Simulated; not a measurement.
# Charge state +1 of Co_Mg in MgF2 (P4_2/mnm), part 2 of 2

How does the lattice of MgF2 (P4_2/mnm) respond to Co_Mg at charge +1, and which states lie at the filling edge? The model is a cell of 72 host atoms with 1 Mg taken out and 1 Co put in.

Plane-wave PAW DFT, PBEsol; relaxation and single points of a defect supercell at fixed charge in a uniform background.

So far: Starting point; Relaxation, PBEsol.

## Step 3: Levels and charges at this geometry

Level of this step: plane-wave PAW DFT, PBEsol; single point of a charged defect supercell on the structure relaxed with PBEsol; PAW set soft_1.

Defect states can disperse in a cell of this size, so the energy is taken again at a 2×2×2 shifted mesh, on the relaxed structure. This run also reports how far each state near the gap is spread, and the spin density at the nuclei.

The sampling is now a 2×2×2 shifted mesh.

qp1_M2.point/input.yaml

```yaml
crystal:
  checkpoint: "../qp1_M2.relax.run"
  host: checkpoint
total_charge: 1
basis:
  ecutwfc: 420
  xc_grid: 2
hamiltonian:
  xc: pbesol
  pseudopotentials: { kind: paw, paw: { folder: soft_1 }, xc_functional: pbe }
kpoints:
  mp_grid: { grid: [2, 2, 2], shift: [0.5, 0.5, 0.5] }
magnetization:
  spin_polarized: true
  initial_magnetization: 2
  spin_locking: { lock_magnetization: hard }
scf:
  occupations: { method: fermi_dirac, width: 0.01 }
  max_iter: 100
output:
  forces: true
  eigenvalues: true
  charged_corrections:
    epsilon: [2.03, 2.03, 2.06]
    static_epsilon: [5.73, 5.73, 4.84]
    defect_position: [0.5, 0.5, 0.666667]
  eigenstates: { localisation: true }
  populations: true
  efg: {}
checkpoint:
  read: "../qp1_M2.relax.run"
  write: "../qp1_M2.point.run"
  compress: false
  write_wavefunctions: false
  write_every: 100000
```

The run is started by

```bash
> dft run input.yaml --threads 4 --pin off --max-ram 15073MiB --backend cpu --events-out ev --progress --plain --runs-dir out
```

Numbers of over 12 decimals in the logs are rounded to 6 here.

The program printed:

```text
[...]
crystal.checkpoint: the structure is that of <dir>, a `relax` run, at its step 7: its result, under pbesol at a charge of 1 e; 72 atoms read, 1 with a starting moment; crystal.structure_sha256 for this input is
[...]
Crystal: 72 atoms, lattice volume = 791.292 Å³
Basis set: ecut = 420 eV, 15483 PW (Γ), exchange–correlation on 128×128×128 points (8 copies of the dense FFT grid, shifted against one another)
Bands: 364, of which v1, the nominal top of the filled ones, is band 291 counted from 1 (290 counted from 0)
Symmetry: 1 space group operations
[...]
k-points: 4 of 8 (time reversal used)
[...]
Stability of the state it starts from, as read at its close in the collinear treatment: not read negative (Ritz values of 1 − χ₀K, real part plus size of imaginary part, from 0.28 to 0.36, by its mixing steps under no symmetry); [...]
Starting moments: Σ|m| = 2 μB on 1 of 72 sites; this step starts from the density that it was given
[...]
iter 1 solved again at ethr=6.96e-8 eV; its pass at ethr=3.10e-3 eV (dr2=4.05e-4 eV) is discarded
[...]
SCF iter   4: F=-87610.211019 eV  HF=-87610.211019 eV  |F-HF|=7.39e-9  |Δ(HF+E_count)|=   2.38e-7  Δρ=1.97e-6 (↑1.62e-6 ↓1.97e-6)  dr2=3.95e-8  dr2_m=5.98e-9  M=2.000 μB ∫|m|=2.177 μB  ethr=1.72e-11  ⟨swp⟩=4.5  Hψ=10273  notcnv=0
SCF 1 converged in 4 iterations: F = -87610.211019 eV  dr2 = 3.95e-8
[...]
SCF converged after 4 iterations
Magnetization: 2.0000 μB (292.0000 up, 290.0000 down)
Absolute magnetization: 2.1745 μB (∫|ρ↑−ρ↓|, with the PAW one-centre terms)
[...]
Per-site moments (μB) at R_I (Å): [(-1.4590800425952612e-8, 0.821030), (8.08410420422265e-8, 0.820493), (0.000201569, 0.814212), [... 69 left out ...]
Free energy (F): -87610.211019 eV
[...]
Internal energy: -87610.211019 eV  (E = F + TS)
E sigma→0 (E₀):  -87610.211019 eV
Fermi energy:    3.837631 (↑ 3.803106, ↓ 3.837634) eV
[...]
--- Forces (eV/Å), atoms counted from 1 ---
  atom   1  Mg     0.00204534     0.00363716    -0.00218751
  atom   2  Mg     0.00221782    -0.00193999    -0.01527840
  [... 12 atoms left out ...]
  atom  15  F      0.01543853     0.01573227     0.00076970
  [... 12 atoms left out ...]
  atom  28  F      0.00046668    -0.00108578    -0.00419588
  [... 5 atoms left out ...]
  atom  34  F      0.00337558     0.00014682     0.00276883
  [... 13 atoms left out ...]
  atom  48  F     -0.00372196     0.00249987    -0.00180577
  [... 2 atoms left out ...]
  atom  51  F      0.00401833     0.00044105    -0.00220869
  [... 2 atoms left out ...]
  atom  54  F     -0.00277063     0.00285095     0.00461083
  [... 1 atom left out ...]
  atom  56  Mg     0.00337509    -0.00644362    -0.00518539
  [... 5 atoms left out ...]
  atom  62  Mg     0.00095601    -0.00229646     0.00255450
  [... 5 atoms left out ...]
  atom  68  Co     0.00139902    -0.00404645     0.00170745
  [... 2 atoms left out ...]
  atom  71  F     -0.01379882    -0.01437251    -0.00076328
  [... 1 atom left out ...]
  max |Σ_I F_I| component: 4.26e-6 eV/Å
--- PAW observables at the nuclei: V_zz in 10²¹ V/m², potentials from the cell's mean, atoms counted from 1 ---
  [... 28 lines on atoms farther from the defect left out ...]
  atom  15  F  V_zz =   +10.827732   η = 0.4796   by run symmetry: allowed
            electrostatic potential = -734.614692 V   contact ρ = 3115.927463 e/Å³   contact ρ_s (e/Å³): all electrons +0.378776, valence +0.530389
  [... 24 lines on atoms farther from the defect left out ...]
  atom  28  F  V_zz =   +15.648602   η = 0.4613   by run symmetry: allowed
[...]
atom  34  F  V_zz =    +8.421818   η = 0.5786   by run symmetry: allowed
[...]
atom  48  F  V_zz =    +8.426670   η = 0.5773   by run symmetry: allowed
[...]
atom  51  F  V_zz =    -4.923177   η = 0.3301   by run symmetry: allowed
[...]
atom  54  F  V_zz =   +15.667051   η = 0.4606   by run symmetry: allowed
[...]
atom  56  Mg V_zz =    +1.196415   η = 0.4764   by run symmetry: allowed
[...]
atom  62  Mg V_zz =    +1.194095   η = 0.4746   by run symmetry: allowed
[...]
atom  68  Co V_zz =    -7.070476   η = 0.2877   by run symmetry: allowed
[...]
atom  71  F  V_zz =   +10.833561   η = 0.4795   by run symmetry: allowed
[...]
F Makov-Payne    = n/a  (the rows are of the electrons' constant alone; dft place-levels tells what screens the charge)
[...]
--- Band table (eV; the first three rows and the last of 8) ---
[...]
[... further k-points left out ...]
--- Löwdin populations: 72 sites ---
  site symbol       q [e]    m [muB]
     0     Mg      8.3420    -0.0000
     1     Mg      8.3413     0.0000
  [... 12 atoms left out ...]
    14      F      7.6326     0.0808
  [... 12 atoms left out ...]
    27      F      7.5887    -0.0327
  [... 5 atoms left out ...]
    33      F      7.6552     0.0953
  [... 13 atoms left out ...]
    47      F      7.6550     0.0955
  [... 2 atoms left out ...]
    50      F      7.7753     0.0000
  [... 2 atoms left out ...]
    53      F      7.5884    -0.0328
  [... 1 atom left out ...]
    55     Mg      8.3408    -0.0001
  [... 5 atoms left out ...]
    61     Mg      8.3408    -0.0001
  [... 5 atoms left out ...]
    67     Co     15.4422     1.6981
  [... 2 atoms left out ...]
    70      F      7.6324     0.0810
  [... 1 atom left out ...]
  spilling = 0.004174 (of n_electrons = 582.000000)
```

Run time: 92 s. Hardware: 4 threads of Intel Xeon 6975P-C (Granite Rapids), shared host; peak memory 5.5 GiB; 5.6 min of CPU time.

Under PBEsol at a 2×2×2 shifted mesh the largest force component on this structure is 0.02 eV/Å.

States next to the filling edge at the first k-point, on the run's own zero (eigenstates.tsv). The participation number counts the atoms that a state is spread over, of 72; bands count from 0.

| spin | band | energy (eV) | occupation | participation | largest share on | share |
| --- | --- | --- | --- | --- | --- | --- |
| down | 284 | 2.038 | 1.00 | 28.5 | F6 | 0.07 |
| down | 285 | 2.045 | 1.00 | 27.1 | F57 | 0.07 |
| down | 286 | 2.046 | 1.00 | 25.2 | F5 | 0.09 |
| down | 287 | 2.237 | 1.00 | 39.8 | F40 | 0.04 |
| down | 288 | 3.478 | 1.00 | 1.4 | Co68 | 0.84 |
| down | 289 | 3.607 | 1.00 | 1.6 | Co68 | 0.79 |
| down | 290 | 4.068 | 0.00 | 1.4 | Co68 | 0.83 |
| down | 291 | 5.311 | 0.00 | 1.9 | Co68 | 0.71 |
| down | 292 | 5.520 | 0.00 | 1.8 | Co68 | 0.74 |
| down | 293 | 9.767 | 0.00 | 70.4 | F28 | 0.02 |
| down | 294 | 10.976 | 0.00 | 55.8 | F15 | 0.03 |
| up | 286 | 2.043 | 1.00 | 31.6 | F12 | 0.05 |
| up | 287 | 2.046 | 1.00 | 25.7 | F5 | 0.08 |
| up | 288 | 2.236 | 1.00 | 39.7 | F40 | 0.04 |
| up | 289 | 2.502 | 1.00 | 1.7 | Co68 | 0.76 |
| up | 290 | 2.673 | 1.00 | 2.0 | Co68 | 0.70 |
| up | 291 | 3.466 | 1.00 | 2.6 | Co68 | 0.59 |
| up | 292 | 4.141 | 0.00 | 2.4 | Co68 | 0.63 |
| up | 293 | 9.752 | 0.00 | 70.1 | F28 | 0.02 |
| up | 294 | 10.955 | 0.00 | 55.6 | F15 | 0.03 |
| up | 295 | 11.019 | 0.00 | 55.3 | F29 | 0.03 |
| up | 296 | 11.076 | 0.00 | 66.4 | F21 | 0.02 |

Under PBEsol at the first k-point of a 2×2×2 shifted mesh, the highest filled state is spin down, spread over 2 of 72 atoms, and the lowest empty one, 0.46 eV above it, is spin down, spread over 1 of 72 atoms.

Löwdin populations of the atoms near the centre, and their excess over far atoms of the same element, which can also hold differences between inequivalent host sites (the log counts sites from 0):

| atom | distance from the centre (Å) | electrons | excess |
| --- | --- | --- | --- |
| Co68 | 0.00 | 15.442 | - |
| F54 | 1.84 | 7.588 | -0.186 |
| F28 | 1.84 | 7.589 | -0.186 |
| F71 | 1.90 | 7.632 | -0.142 |
| F15 | 1.91 | 7.633 | -0.142 |
| F34 | 1.95 | 7.655 | -0.119 |
| F48 | 1.95 | 7.655 | -0.119 |
| Mg56 | 3.09 | 8.341 | -0.001 |

The largest moments in the atoms' spheres: Co68 1.59, F48 0.08, F34 0.08, F71 0.07, F15 0.07, F54 -0.03 μB.

Isotropic hyperfine couplings from the contact spin densities (Fermi contact term with core polarisation, no dipolar part), the largest:

| atom | isotope | distance from the centre (Å) | contact spin density (e/Å³) | A (MHz) |
| --- | --- | --- | --- | --- |
| Co68 | 59Co | 0.00 | -2.18 | -170.7 |
| F34 | 19F | 1.95 | 0.441 | 137.5 |
| F48 | 19F | 1.95 | 0.441 | 137.5 |
| F71 | 19F | 1.90 | 0.379 | 118.1 |
| F15 | 19F | 1.91 | 0.379 | 118.1 |
| F54 | 19F | 1.84 | 0.0318 | 9.9 |
| F28 | 19F | 1.84 | 0.0317 | 9.9 |
| F17 | 19F | 4.54 | 0.00883 | 2.8 |
| F69 | 19F | 4.53 | 0.00882 | 2.8 |
| F45 | 19F | 4.65 | 0.00412 | 1.3 |

From the caveats of place-levels on the PBEsol run of this state at a 2×2×2 shifted mesh, each cut to its opening words:

- charge +1 (2 μB): its alignment with the host at atomic sites is doubtful: the mean over the far sites moves by +0.0530 eV from their farther parts to their nearer, more than [...]
- charge +1 (2 μB): flagged: stability check not made

## Step 4: What came out

| Quantity | Value |
| --- | --- |
| charge | +1 |
| total moment | 2.00 μB, locked in the input |
| energy over the lowest state of this charge, uncorrected | 0.40 eV |
| energy gained in the first finished relaxation of this state as set up | 1.67 eV, from the randomly displaced start |
| largest displacement from the ideal sites | 0.16 Å |
| neighbours of Co68 | F 1.84, F 1.84, F 1.90, F 1.90, F 1.95, F 1.95 Å |
| correction by place-levels, image charge and alignment (PBEsol) | 0.46 eV |
| move of Co68 off its site | 0.00 Å |
| highest filled state at the first k-point | spin down, spread over 2 of 72 atoms |
| lowest empty state at the first k-point | 0.46 eV above it, spin down, spread over 1 of 72 atoms |
| largest moment in an atom's sphere | 1.59 μB on Co68 |
| largest contact hyperfine coupling | -171 MHz (59Co, Co68) |

What this shows: At charge +1 the cell relaxes by 1.67 eV from its start (a figure that depends in part on that start) in its first finished relaxation; after the last one (PBEsol) atoms stand up to 0.16 Å from the ideal sites; at the first k-point the highest filled state is spread over 2 of 72 atoms and the lowest empty one lies 0.46 eV above it. place-levels (PBEsol) holds charge +1 at 0 μB (lowest), 4 μB (0.19 eV over the lowest) and 2 μB (0.42 eV over the lowest), and puts (+1/0) at 2.06 eV above the valence top, with a gap of 6.89 eV. Another run of this charge, with another spin or start, lies 0.40 eV lower under PBEsol at a 2×2×2 shifted mesh, so this is not the ground state. The energy fell by 1.666 eV from the randomly displaced start; against the sites as typed, F54 ends farthest off, by 0.16 Å, once the mean shift is taken out. What this leaves open: PBEsol makes the gap too small and tends to spread out bound carriers.

[Logs are printed without paths, hosts, clocks, repeated set-up lines and the standing remarks that a program may print on its own settings, such as how far it seeks lower states.]

[Hosts, paths, dates, database ids (printed as entryN), source tags and the programs' standing remarks are cut or masked in the printed files.]

[A defect's name tells the site on which it was built; relaxed atoms can leave that site.]

[For some hosts the program warned that the k-mesh of the response run may be too coarse for force constants and the static dielectric constant; such warnings are not shown here.]
